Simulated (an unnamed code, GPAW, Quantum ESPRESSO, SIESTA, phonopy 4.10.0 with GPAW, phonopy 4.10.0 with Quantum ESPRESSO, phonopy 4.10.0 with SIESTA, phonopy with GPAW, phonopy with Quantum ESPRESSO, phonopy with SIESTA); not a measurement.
**CsPbCl3 (Pm-3m): frozen phonons in the unit cell**

Wanted: relaxed cell and Γ modes of CsPbCl3 (Pm-3m), from more than one program.

Main program and level: Quantum ESPRESSO 7.5; DFT LDA, plane waves, GBRV ultrasoft pseudopotentials (first level).

## Step 1: Starting point

Symmetry: Pm-3m, No. 221, cubic system. Conventional cell: a = 5.605 Å, b = 5.605 Å, c = 5.605 Å, α = 90.00°, β = 90.00°, γ = 90.00°. Cs has 12 Cl at 3.96 Å nearest. Nearest to Pb lie 6 Cl at 2.80 Å. Cl has 2 Pb at 2.80 Å and 4 Cs at 3.96 Å nearest. Farther neighbours and most contacts between anions are not listed.

## Step 2: A probe with smearing

A cheap run with smearing and empty bands tells whether the crystal has a gap, which sets the smearing width and the k meshes later on.

This step: DFT LDA, scalar-relativistic, plane waves, PAW; PAW set soft_1 (unnamed code).

The input, input.yaml:

```yaml
crystal:
  lattice:
    - [5.605, 0.0, 0.0]
    - [0.0, 5.605, 0.0]
    - [0.0, 0.0, 5.605]
  atoms:
    - { symbol: Cs, position: [0.0, 0.0, 0.0] }
    - { symbol: Pb, position: [0.5, 0.5, 0.5] }
    - { symbol: Cl, position: [0.5, 0.5, 0.0] }
    - { symbol: Cl, position: [0.0, 0.5, 0.5] }
    - { symbol: Cl, position: [0.5, 0.0, 0.5] }
kpoints:
  mp_grid: { grid: [4, 4, 4] }
hamiltonian:
  xc: lda
  pseudopotentials: { kind: paw, paw: { folder: soft_1 }, xc_functional: pbe }
scf:
  occupations: { method: gaussian, width: 0.1 }
output:
  forces: true
  stress: true
  eigenvalues: true
```

Started as:

```sh
$ dft run input.yaml --threads 4 --pin off --max-ram 9216MiB --backend cpu --events-out ev --progress --plain --runs-dir out
```

The runs that follow: the level's own cell, Quantum ESPRESSO LDA; forces on displaced atoms, Quantum ESPRESSO LDA (own cell); from forces to phonons, Quantum ESPRESSO LDA (own cell); relaxing the cell, GPAW LDA; forces on displaced atoms, GPAW LDA (own cell); force constants by phonopy, GPAW LDA (own cell); the two compared: Quantum ESPRESSO LDA GBRV ultrasoft 40 (own cell) and GPAW LDA 600 (own cell); the level's own cell, SIESTA LDA DZP; displaced cells, SIESTA LDA DZP (own cell); force constants by phonopy, SIESTA LDA DZP (own cell); side by side: Quantum ESPRESSO LDA GBRV ultrasoft 40 (own cell) and SIESTA LDA DZP (own cell); all levels side by side. Settings of the main run: X LDA, P GBRV ultrasoft, cutoff 40 Ry, smearing width 0.002 Ry, 6×6×6 k-mesh, own relaxed cell on, 1×1×1 supercell, displacement 0.02 Å, n displaced cells 3.

**Question.** What will these runs give for the highest and lowest optical mode, Quantum ESPRESSO LDA GBRV ultrasoft 40 (own cell); and highest optical zone-centre mode (first level)?

With Quantum ESPRESSO LDA the optical modes of CsPbCl3 at the zone centre run from 29i to 163 cm⁻¹, so the structure is a saddle point at this level. Without the LO-TO term the highest polar mode is the transverse one. Each in its own relaxed cell, GPAW LDA 600 misses Quantum ESPRESSO LDA GBRV ultrasoft 40 by 1.2 %, and SIESTA LDA DZP, the farthest, misses it by 8.6 % of its highest frequency (root mean square). GPAW LDA 600 (own cell) and SIESTA LDA DZP (own cell) stand 9.4 % apart by the same measure.

* highest and lowest optical mode, Quantum ESPRESSO LDA GBRV ultrasoft 40 (own cell): 163 and -29 cm⁻¹
* highest and lowest optical mode, GPAW LDA 600 (own cell): 160 and -27 cm⁻¹
* highest and lowest optical mode, SIESTA LDA DZP (own cell): 188 and -27 cm⁻¹
* highest optical zone-centre mode (no LO-TO term) (first level): 163.1 cm⁻¹

Imaginary modes count as negative numbers here; near zero a small change of the force constants moves a frequency far, so these shares overstate differences in soft modes and another measure could rank the levels otherwise. Where modes are paired by rank, a crossing of modes can hide larger changes than these shares show. Every level has imaginary modes at the zone centre, so this structure is a saddle point. No LO-TO term was added to the displaced-cell results, so polar modes near Γ lack their splitting. These are harmonic frequencies at zero temperature: anharmonic shifts and linewidths and thermal expansion are left out. Spin-orbit coupling is left out, which can matter for the heavy elements here. The unnamed code's run uses PAW files made for PBE under another functional.

Wall times in the study that this comes from, which may hold more runs than are used here (LDA, CsPbCl3, 5 atoms), on shared hosts:

| program | run | k-mesh | cutoff | basis | supercell | hardware | wall time |
| --- | --- | --- | --- | --- | --- | --- | --- |
| unnamed code | SCF | 4×4×4 | 420 eV | – | – | 4 threads of Intel Xeon at 2.70GHz | 2 s |

[Host names and launcher messages were left out of these logs when they were recorded.]

[Logs are printed without paths, hosts, clocks, repeated set-up lines and the standing remarks that a program may print on its own settings, such as how far it seeks lower states.]

[Hosts, paths, dates, database ids (printed as entryN), source tags and the programs' standing remarks are cut or masked in the printed files.]
